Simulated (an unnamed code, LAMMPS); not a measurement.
## How settings change the result for Fe33Al30Si37 (at. %) with crystalline order left by the classical run (82 atoms)

Aim: see how far forces, energy and pressure of Fe33Al30Si37 (at. %) with crystalline order left by the classical run (82 atoms) move when the settings change, and what each change costs. A setting counts as converged where the r.m.s. difference of forces stays under 1 % of the r.m.s. force.

Method: Kohn-Sham DFT, PBE, PAW (set soft_2), plane waves, in the unnamed code.

## (1) The structure

The cell holds 82 atoms: 27 Fe, 25 Al and 30 Si. Its edges and angles: a = 11.271 Å, b = 11.271 Å, c = 11.271 Å, α = 90.0°, β = 90.0°, γ = 90.0°. 82 atoms (27 Fe, 25 Al, 30 Si) placed at random at 3.59 g/cm³, melted at 2000 K for 10 ps at fixed volume with the MEAM Al-Si-Mg-Cu-Fe potential (Jelinek et al., Phys. Rev. B 85, 245102 (2012)). Quenched from 2000 K to 300 K at 50 K/ps and zero pressure, held 5 ps.

Before any run, some limits are plain. The quench rate of 50 K/ps is orders of magnitude faster than experiment, which tends to freeze in extra defects. The network of bonds at the start is that of the classical potential that made the cell, and needn't be the one that DFT or experiment would give. Sampling is at Γ alone, for a cell whose shortest periodic width is 11 Å.

## (2) Making the structure

A classical potential makes the cell.

This step: classical MD, MEAM Al-Si-Mg-Cu-Fe potential (Jelinek et al., Phys. Rev. B 85, 245102 (2012)) (LAMMPS 22 Jul 2025 - Update 4).

The input, in.lmp:

```
# melt-quench of Fe27Al25Si30
units metal
atom_style atomic
boundary p p p
region box block 0 11.1888 0 11.1888 0 11.1888
create_box 3 box
mass 1 55.8450   # Fe
mass 2 26.9815   # Al
mass 3 28.0850   # Si
create_atoms 1 random 27 686431 NULL overlap 1.85 maxtry 2000
create_atoms 2 random 25 686438 NULL overlap 1.85 maxtry 2000
create_atoms 3 random 30 686445 NULL overlap 1.85 maxtry 2000
pair_style meam
pair_coeff * * library.meam AlS SiS MgS CuS FeS AlSiMgCuFe.meam FeS AlS SiS
neigh_modify delay 0 every 1 check yes
thermo_style custom step time temp pe press density
thermo_modify norm yes
timestep 0.002
thermo 100
min_style cg
minimize 1e-4 1e-4 200 2000
reset_timestep 0
velocity all create 2000 686432 mom yes dist gaussian
fix lim all nve/limit 0.05
fix lan all langevin 2000 2000 0.2 686433 zero yes
thermo 500
run 1000 post no
unfix lim
unfix lan
thermo 833
fix md all nvt temp 2000 2000 0.2
run 5000 post no
unfix md
thermo 1700
fix md all npt temp 2000 300 0.2 iso 0 0 2
run 17000 post no
unfix md
thermo 1250
fix md all npt temp 300 300 0.2 iso 0 0 2
run 2500 post no
unfix md
write_dump all custom glass.dump id type xs ys zs modify sort id
```

Started as:

```
> lmp -in in.lmp -log none -nocite
```

Numbers of over 12 decimals in the logs are rounded to 6 here.

The log of the run:

```text
LAMMPS (22 Jul 2025 - Update 4)
Created orthogonal box = (0 0 0) to (11.1888 11.1888 11.1888)
Created 27 atoms
Created 25 atoms
Created 30 atoms
   Step          Time           Temp          PotEng         Press         Density
         0   0              0             -1.0212485      604772.22      3.5860965
        58   0.116          0             -3.6003156      15197.309      3.5860965
58 steps with 82 atoms
Minimization stats:
  Stopping criterion = energy tolerance
  Energy initial, next-to-last, final =
     -1.02124846756308  -3.60004961023348  -3.60031558696617
  Force two-norm initial, final = 159.76463 4.6657619
  Iterations, force evaluations = 58 90
   Step          Time           Temp          PotEng         Press         Density
         0   0              2000          -3.6003156      31165.225      3.5860965
       500   1              1960.5272     -3.5240875      48143.251      3.5860965
      1000   2              1794.4484     -3.6088214      35036.909      3.5860965
1000 steps with 82 atoms
   Step          Time           Temp          PotEng         Press         Density
      1000   2              1794.4484     -3.6088214      35036.909      3.5860965
      1666   3.332          1954.9306     -3.6365377      25797.419      3.5860965
      2499   4.998          2027.1325     -3.6754009      34410.982      3.5860965
      3332   6.664          2700.2759     -3.5236837      75396.202      3.5860965
      4165   8.33           3220.0124     -3.4088582      107984.88      3.5860965
      4998   9.996          2778.3062     -3.5805141      75600.69       3.5860965
      5831   11.662         1960.8248     -3.7081692      26296.792      3.5860965
[... 1 line left out ...]
5000 steps with 82 atoms
   Step          Time           Temp          PotEng         Press         Density
[... 12 lines left out ...]
17000 steps with 82 atoms
   Step          Time           Temp          PotEng         Press         Density
     23000   46             262.41431     -4.1335732     -9436.3045      3.424112
     23750   47.5           246.63734     -4.12999        2972.2586      3.458702
     25000   50             269.05276     -4.1314943      1116.4153      3.4777065
     25500   51             303.068       -4.1336719      9037.1044      3.508629
2500 steps with 82 atoms
```

## (3) Plane-wave single point

The first run fixes the reference, at a cutoff of 420 eV.

The input, input.yaml:

```yaml
crystal:
  lattice:
    - [11.27055, 0.0, 0.0]
    - [0.0, 11.27055, 0.0]
    - [0.0, 0.0, 11.27055]
  atoms:
    - { symbol: Fe, position: [0.89201, 0.82783, 0.97631], spin: 2.2 }
    - { symbol: Fe, position: [0.01518, 0.40187, 0.86854], spin: 2.2 }
    - { symbol: Fe, position: [0.88275, 0.46452, 0.06085], spin: 2.2 }
    - { symbol: Fe, position: [0.01556, 0.31837, 0.48213], spin: 2.2 }
    - { symbol: Fe, position: [0.8972, 0.2104, 0.89986], spin: 2.2 }
    - { symbol: Fe, position: [0.89043, 0.37211, 0.66624], spin: 2.2 }
    - { symbol: Fe, position: [0.90744, 0.12934, 0.51885], spin: 2.2 }
    - { symbol: Fe, position: [0.90409, 0.28377, 0.28751], spin: 2.2 }
    - { symbol: Fe, position: [0.02924, 0.78926, 0.78412], spin: 2.2 }
    - { symbol: Fe, position: [0.03535, 0.94174, 0.55071], spin: 2.2 }
    - { symbol: Fe, position: [0.99962, 0.87739, 0.16247], spin: 2.2 }
    - { symbol: Fe, position: [0.91748, 0.75465, 0.5795], spin: 2.2 }
    - { symbol: Fe, position: [0.98198, 0.27001, 0.09051], spin: 2.2 }
    - { symbol: Fe, position: [0.01487, 0.01852, 0.93117], spin: 2.2 }
    - { symbol: Fe, position: [0.11823, 0.11322, 0.12495], spin: 2.2 }
    - { symbol: Fe, position: [0.88316, 0.06571, 0.11836], spin: 2.2 }
    - { symbol: Fe, position: [0.89612, 0.59419, 0.82598], spin: 2.2 }
    - { symbol: Fe, position: [0.88934, 0.67808, 0.20777], spin: 2.2 }
    - { symbol: Fe, position: [0.02917, 0.16957, 0.71123], spin: 2.2 }
    - { symbol: Fe, position: [0.90622, 0.98255, 0.73421], spin: 2.2 }
    - { symbol: Fe, position: [0.01658, 0.56351, 0.6284], spin: 2.2 }
    - { symbol: Fe, position: [0.8834, 0.51404, 0.44682], spin: 2.2 }
    - { symbol: Fe, position: [0.02308, 0.09808, 0.33403], spin: 2.2 }
    - { symbol: Fe, position: [0.00936, 0.4877, 0.24238], spin: 2.2 }
    - { symbol: Fe, position: [0.0099, 0.64254, 0.01826], spin: 2.2 }
    - { symbol: Fe, position: [0.01819, 0.71325, 0.39614], spin: 2.2 }
    - { symbol: Fe, position: [0.89935, 0.90978, 0.34616], spin: 2.2 }
    - { symbol: Al, position: [0.49482, 0.05736, 0.06131] }
    - { symbol: Al, position: [0.32041, 0.94579, 0.40421] }
    - { symbol: Al, position: [0.31877, 0.49546, 0.12144] }
    - { symbol: Al, position: [0.40009, 0.61464, 0.90612] }
    - { symbol: Al, position: [0.28199, 0.42299, 0.79716] }
    - { symbol: Al, position: [0.33839, 0.22655, 0.94069] }
    - { symbol: Al, position: [0.45236, 0.2845, 0.14176] }
    - { symbol: Al, position: [0.50266, 0.59911, 0.66974] }
    - { symbol: Al, position: [0.43137, 0.87506, 0.21254] }
    - { symbol: Al, position: [0.60639, 0.25258, 0.96396] }
    - { symbol: Al, position: [0.33536, 0.17693, 0.48047] }
    - { symbol: Al, position: [0.42975, 0.80254, 0.75711] }
    - { symbol: Al, position: [0.35946, 0.01299, 0.85575] }
    - { symbol: Al, position: [0.65249, 0.18048, 0.21945] }
    - { symbol: Al, position: [0.49491, 0.29562, 0.36684] }
    - { symbol: Al, position: [0.33377, 0.98689, 0.62895] }
    - { symbol: Al, position: [0.63363, 0.44631, 0.53026] }
    - { symbol: Al, position: [0.37068, 0.7583, 0.54315] }
    - { symbol: Al, position: [0.31034, 0.68739, 0.32169] }
    - { symbol: Al, position: [0.60041, 0.41129, 0.77804] }
    - { symbol: Al, position: [0.46767, 0.83651, 0.97252] }
    - { symbol: Al, position: [0.62505, 0.7322, 0.12636] }
    - { symbol: Al, position: [0.56436, 0.52452, 0.26392] }
    - { symbol: Al, position: [0.27927, 0.41704, 0.36698] }
    - { symbol: Al, position: [0.40568, 0.37739, 0.58741] }
    - { symbol: Si, position: [0.11175, 0.74928, 0.58902] }
    - { symbol: Si, position: [0.83164, 0.16582, 0.69922] }
    - { symbol: Si, position: [0.8219, 0.09203, 0.31999] }
    - { symbol: Si, position: [0.0909, 0.5881, 0.82646] }
    - { symbol: Si, position: [0.8063, 0.86662, 0.15907] }
    - { symbol: Si, position: [0.34023, 0.19542, 0.71865] }
    - { symbol: Si, position: [0.81338, 0.4003, 0.87023] }
    - { symbol: Si, position: [0.08497, 0.83099, 0.98006] }
    - { symbol: Si, position: [0.43849, 0.08617, 0.28331] }
    - { symbol: Si, position: [0.10071, 0.28075, 0.27268] }
    - { symbol: Si, position: [0.81274, 0.48249, 0.24375] }
    - { symbol: Si, position: [0.09074, 0.37392, 0.67657] }
    - { symbol: Si, position: [0.82416, 0.71121, 0.40885] }
    - { symbol: Si, position: [0.47586, 0.43745, 0.97414] }
    - { symbol: Si, position: [0.81132, 0.64623, 0.00473] }
    - { symbol: Si, position: [0.08112, 0.50632, 0.43799] }
    - { symbol: Si, position: [0.82066, 0.5637, 0.63419] }
    - { symbol: Si, position: [0.37274, 0.70282, 0.10483] }
    - { symbol: Si, position: [0.82252, 0.93451, 0.54108] }
    - { symbol: Si, position: [0.66965, 0.76309, 0.57618] }
    - { symbol: Si, position: [0.48718, 0.60366, 0.43774] }
    - { symbol: Si, position: [0.83739, 0.78786, 0.77168] }
    - { symbol: Si, position: [0.09804, 0.20852, 0.93202] }
    - { symbol: Si, position: [0.09291, 0.67756, 0.19954] }
    - { symbol: Si, position: [0.10363, 0.13235, 0.51297] }
    - { symbol: Si, position: [0.0978, 0.91065, 0.34945] }
    - { symbol: Si, position: [0.1052, 0.98047, 0.74034] }
    - { symbol: Si, position: [0.82022, 0.02526, 0.92906] }
    - { symbol: Si, position: [0.08351, 0.44555, 0.05474] }
    - { symbol: Si, position: [0.81414, 0.32162, 0.47345] }
magnetization:
  spin_polarized: true
kpoints:
  mp_grid: { grid: [1, 1, 1] }
hamiltonian:
  xc: pbe
scf:
  occupations: { method: fermi_dirac, width: 0.05 }
output:
  forces: true
  stress: true
  populations: intrinsic
  dos:
    method: { smearing: { sigma: 0.08 } }
    de: 0.1
    projected: { site_lists: { Al: [Al], Fe: [Fe], Si: [Si] } }
  eigenvalues: true
  bader: true
  write_density: true
  write_potential: true
  volumetric_format: npy
```

Started as:

```
> dft run input.yaml --threads 4 --pin off --max-ram 8192MiB --backend cpu --events-out ev --progress --plain --runs-dir out
```

The log of the run:

```text
Engine: dft, aarch64-unknown-linux-gnu
Pseudopotentials: kind: paw
Pseudopotential: Fe, paw, valence charge 16, recommended cutoff 420 eV (normal), Fe.paw
Pseudopotential: Al, paw, valence charge 3, recommended cutoff 420 eV (normal), Al.paw
Pseudopotential: Si, paw, valence charge 4, recommended cutoff 420 eV (normal), Si.paw
[... 5 lines on functional and potentials left out ...]
Crystal: 82 atoms, lattice volume = 1431.645 Å³
Basis set: ecut = 420 eV, 28017 PW (Γ), exchange–correlation on 160×160×160 points (8 copies of the dense FFT grid, shifted against one another)
Bands: 426, of which v1, the nominal top of the filled ones, is band 314 counted from 1 (313 counted from 0)
Symmetry: 1 space group operations
Space group: P1 (ITA 1), of the structure as read, at distance tolerance 1.1e-4 Å
Magnetic group: BNS 1.1 (UNI 1), of the structure as read, at distance tolerance 1.1e-4 Å
k-points: 1
[... 7 lines on functional and potentials left out ...]
Initial density: superposition of atomic densities (chi_scale 0.1, normalization cell)
Starting moments: Σ|m| = 59.4 μB on 27 of 82 sites
Initial wavefunctions: pseudopotential atomic-orbital guess
Functional: x = pbe(κ = 0.804, μ = 0.219515), c = pbe(β = 0.066725)
SCF iter   1: F=—  HF=-153518.814403 eV  |F-HF|=—  |Δ(HF+E_count)|=         —  Δρ=1.39e-1 (↑2.55e-2 ↓1.39e-1)  dr2=1.43e3  dr2_m=5.69e1  M=21.791 μB ∫|m|=28.202 μB  β_m=0.30  ethr=3.10e-3  ⟨swp⟩=7.0  Hψ=3810  notcnv=0  defer=62
preconditioner: auto → Kerker (q_TF=auto, 2.378 Å⁻¹)  [metal: Δε(μ)=0.013 eV  Ē_g=6.472 eV  σ=0.050 eV  W_gap=0.06  n_scr=340 (ndim 8)  ℏωp=19.9 eV  f_vac=0.021  D(μ)=62.62/eV (n_scr^D=514)]
spin=Collinear: Kerker preconditioning applied to the charge; magnetization (m = ρ↑ − ρ↓) channel mixes plain (no charge-response kernel on spin).
SCF iter   2: F=—  HF=-153506.078110 eV  |F-HF|=—  |Δ(HF+E_count)|=    1.27e1  Δρ=9.81e-2 (↑8.78e-2 ↓9.81e-2)  dr2=4.40e2  dr2_m=6.50e0  M=43.705 μB ∫|m|=48.078 μB  β_m=0.30  ethr=3.10e-3  ⟨swp⟩=4.5  Hψ=1999  notcnv=0  defer=143
SCF iter   3: F=—  HF=-153485.655306 eV  |F-HF|=—  |Δ(HF+E_count)|=    2.04e1  Δρ=7.79e-2 (↑7.53e-2 ↓7.79e-2)  dr2=6.84e2  dr2_m=1.45e1  M=29.659 μB ∫|m|=35.113 μB  β_m=0.30  ethr=3.10e-3  ⟨swp⟩=4.0  Hψ=1827  notcnv=0  defer=114
SCF iter   4: F=—  HF=-153477.429596 eV  |F-HF|=—  |Δ(HF+E_count)|=    8.23e0  Δρ=5.95e-2 (↑3.03e-2 ↓5.95e-2)  dr2=3.04e2  dr2_m=4.21e0  M=33.792 μB ∫|m|=39.381 μB  β_m=0.30  ethr=3.10e-3  ⟨swp⟩=4.0  Hψ=2362  notcnv=0  defer=130
SCF iter   5: F=—  HF=-153463.098232 eV  |F-HF|=—  |Δ(HF+E_count)|=    1.43e1  Δρ=3.75e-2 (↑2.14e-2 ↓3.75e-2)  dr2=5.12e1  dr2_m=3.19e0  M=40.998 μB ∫|m|=47.050 μB  β_m=0.30  ethr=3.10e-3  ⟨swp⟩=3.5  Hψ=2121  notcnv=0  defer=129
SCF iter   6: F=—  HF=-153461.993912 eV  |F-HF|=—  |Δ(HF+E_count)|=    1.10e0  Δρ=2.25e-2 (↑1.33e-2 ↓2.25e-2)  dr2=1.42e1  dr2_m=2.26e0  M=41.553 μB ∫|m|=48.122 μB  β_m=0.30  ethr=3.10e-3  ⟨swp⟩=6.0  Hψ=1082  notcnv=0  defer=117
SCF iter   7: F=—  HF=-153461.744078 eV  |F-HF|=—  |Δ(HF+E_count)|=   2.50e-1  Δρ=1.26e-2 (↑1.18e-2 ↓1.26e-2)  dr2=6.92e0  dr2_m=1.11e0  M=41.759 μB ∫|m|=48.668 μB  β_m=1.00  ethr=2.26e-3  ⟨swp⟩=2.0  Hψ=930  notcnv=0  defer=117
SCF iter   8: F=—  HF=-153462.178712 eV  |F-HF|=—  |Δ(HF+E_count)|=   4.35e-1  Δρ=2.67e-2 (↑9.11e-3 ↓2.67e-2)  dr2=2.25e1  dr2_m=1.56e0  M=41.865 μB ∫|m|=49.673 μB  β_m=0.30  ethr=1.10e-3  ⟨swp⟩=4.5  Hψ=1133  notcnv=0  defer=117
SCF iter   9: F=—  HF=-153461.808539 eV  |F-HF|=—  |Δ(HF+E_count)|=   3.70e-1  Δρ=1.49e-2 (↑6.73e-3 ↓1.49e-2)  dr2=6.54e0  dr2_m=8.81e-1  M=41.862 μB ∫|m|=49.715 μB  β_m=0.30  ethr=1.10e-3  ⟨swp⟩=3.5  Hψ=1317  notcnv=0  defer=117
[...]
SCF iter  47: F=—  HF=-153461.943187 eV  |F-HF|=—  |Δ(HF+E_count)|=   1.86e-8  Δρ=1.38e-6 (↑8.90e-7 ↓1.38e-6)  dr2=1.50e-7  dr2_m=4.76e-9  M=43.740 μB ∫|m|=52.297 μB  β_m=0.22  ethr=9.12e-11  ⟨swp⟩=1.5  Hψ=750  notcnv=0  defer=117
SCF iter  48: F=—  HF=-153461.943187 eV  |F-HF|=—  |Δ(HF+E_count)|=   2.58e-8  Δρ=1.51e-6 (↑9.84e-7 ↓1.51e-6)  dr2=1.34e-7  dr2_m=5.09e-9  M=43.740 μB ∫|m|=52.297 μB  β_m=0.20  ethr=1.59e-11  ⟨swp⟩=18.0  Hψ=6328  notcnv=0
SCF iter  49: F=-153461.943187 eV  HF=-153461.943187 eV  |F-HF|=9.95e-9  |Δ(HF+E_count)|=   1.24e-8  Δρ=8.02e-7 (↑6.62e-7 ↓8.02e-7)  dr2=5.07e-8  dr2_m=3.88e-9  M=43.740 μB ∫|m|=52.297 μB  ethr=1.59e-11  ⟨swp⟩=7.0  Hψ=4468  notcnv=0
SCF 1 converged in 49 iterations: F = -153461.943187 eV  dr2 = 5.07e-8
[...]
SCF converged after 49 iterations
Magnetization: 43.7401 μB (335.3700 up, 291.6300 down)
Absolute magnetization: 52.3160 μB (∫|ρ↑−ρ↓|, with the PAW one-centre terms)
Spin contamination: 2.6226 ħ² per cell (⟨S²⟩ above its minimum at these occupations)
Per-site moments (μB) at R_I (Å): [(1.477213, 0.897380), (1.456544, 0.938250), (1.593144, 0.914311), (1.759540, 0.937413), (1.823021, 0.942007), (1.646697, [...]
Free energy (F): -153461.943187 eV
Harris-Foulkes:  -153461.943187 eV  (|F-HF|=9.95e-9)
Internal energy: -153461.458541 eV  (E = F + TS)
E sigma→0 (E₀):  -153461.700864 eV
Entropy (-TS):   -0.484645 eV (-5.910 meV/atom)
Fermi energy:    8.691485 eV
--- Per-component energies (eV) ---
  E_band       = -9346.069101
  E_kinetic    = 11326.354652
  E_local      = -197954.517377  (includes V_loc(G=0)·N_el)
  E_nonlocal   = 6929.849675
  E_hartree    = 92418.648033
  E_xc         = -5830.948223
  E_vxc        = -6223.024457  (∫ρ·V_xc dr)
  E_paw        = -63966.494101  (= ΣΔE_a)
  E_vpaw       = -8261.998300  (= ΣTr[D̂ρ^β])
  E_aug_tail   = 0.023084  (compensation charges beyond the density's cutoff)
  E_ewald      = 3615.625714
  E_smearing   = -0.484645  (= −TS)
  E_closure    = 0.000000  (closes the sum)
  Σ components = -153461.943187   (vs F -153461.943187, Δ=0.00e0)
--- Forces (eV/Å), atoms counted from 1 ---
  atom   1  Fe    -1.48859734     0.61092597    -0.88693914
  atom   2  Fe     0.94849887    -0.64074345     0.08552051
  atom   3  Fe    -0.65910005    -0.13278376    -1.18697756
  atom   4  Fe     0.58032212    -0.08562625    -0.12550487
  atom   5  Fe    -1.04712255     0.18440897    -0.38801657
  atom   6  Fe    -0.88630350    -0.52334106     0.47626808
  atom   7  Fe    -1.81531922    -0.15643337    -0.38475481
  atom   8  Fe    -1.74293294     0.57596921     0.31160275
  atom   9  Fe     1.36376639    -0.31254068    -0.02921677
  atom  10  Fe     0.30669678    -0.23577588    -0.39655335
  atom  11  Fe     2.25858577     0.11924805    -0.09136023
  atom  12  Fe    -1.63836694    -0.00488868     0.98693572
  atom  13  Fe    -0.18154151    -0.00063997     0.24298308
  atom  14  Fe     1.67035985    -0.00663818     0.14118704
[...]
atom  81  Si     2.06851615     0.32360031     0.21648326
  atom  82  Si    -1.15290351    -0.66490468    -0.11909433
  max |Σ_I F_I| component: 3.51e-5 eV/Å
--- Stress (GPa, compression-positive) ---
        2.725364      -0.871591      -0.295360
       -0.871590      -2.092025       0.267966
       -0.295361       0.267966      -1.818575
  P = ⅓ Tr σ = -0.3951 GPa (-3.951 kbar)
--- Band table (eV) ---
  k-point 0 ↑: bands = ["-79.9361", "-79.5383", "-79.4627", "-79.3859", [... 410 levels ...], "12.7820", "12.8446", "12.8643", "12.9086", "12.9956", "13.0447", "13.0980", "13.1738", "13.2344", "13.2799", "13.3127", "13.4013"]
  k-point 0 ↓: bands = ["-77.4112", "-77.3717", "-77.3503", "-77.3444", [... 410 levels ...], "13.0164", "13.0849", "13.1704", "13.1896", "13.2087", "13.2486", "13.2877", "13.3666", "13.4229", "13.4583", "13.5833", "13.6126"]
--- intrinsic populations: 82 sites ---
  site symbol       q [e]    m [muB]
     0     Fe     15.8403     1.5397
     1     Fe     15.8408     1.4836
     2     Fe     15.8023     1.6765
[...]
81     Si      4.1990    -0.0977
  spilling = 0.000000 (of n_electrons = 627.000000)
--- Bader charges: 82 sites ---
  site symbol  charge [e]  shift [e]    m [muB]
     0     Fe     -0.1980     0.0061     1.5437
     1     Fe     -0.1409     0.0002     1.4929
     2     Fe     -0.1028     0.0001     1.6605
[...]
81     Si     -0.3131     0.0002    -0.0957
  estimated error of the sums over rays = 8.9e-4 e
```

The job ended after 13 min (4 threads of Arm Neoverse N1, shared host; peak memory 3.4 GiB).

The program notes that the stability of the SCF solution was not settled.

Numbers from this run:

* free energy: -153461.9432 eV
* free energy per atom: -1871.4871 eV/atom
* SCF cycles: 49
* pressure: -0.3951 GPa
* r.m.s. force component: 0.8216 eV/Å
* longest force: 2.79 eV/Å
* Fermi energy: 8.691 eV
* levels partly filled by over 2 per cent: 24
* total moment: 43.74 μB
* absolute moment: 52.32 μB

The r.m.s. force component of 0.82 eV/Å and the pressure of -0.40 GPa set the scale for the differences below.

(Continued in part 2 of 3.)

[Logs are printed without paths, hosts, clocks, repeated set-up lines and the standing remarks that a program may print on its own settings, such as how far it seeks lower states.]

[Hosts, paths, dates, database ids (printed as entryN), source tags and the programs' standing remarks are cut or masked in the printed files.]
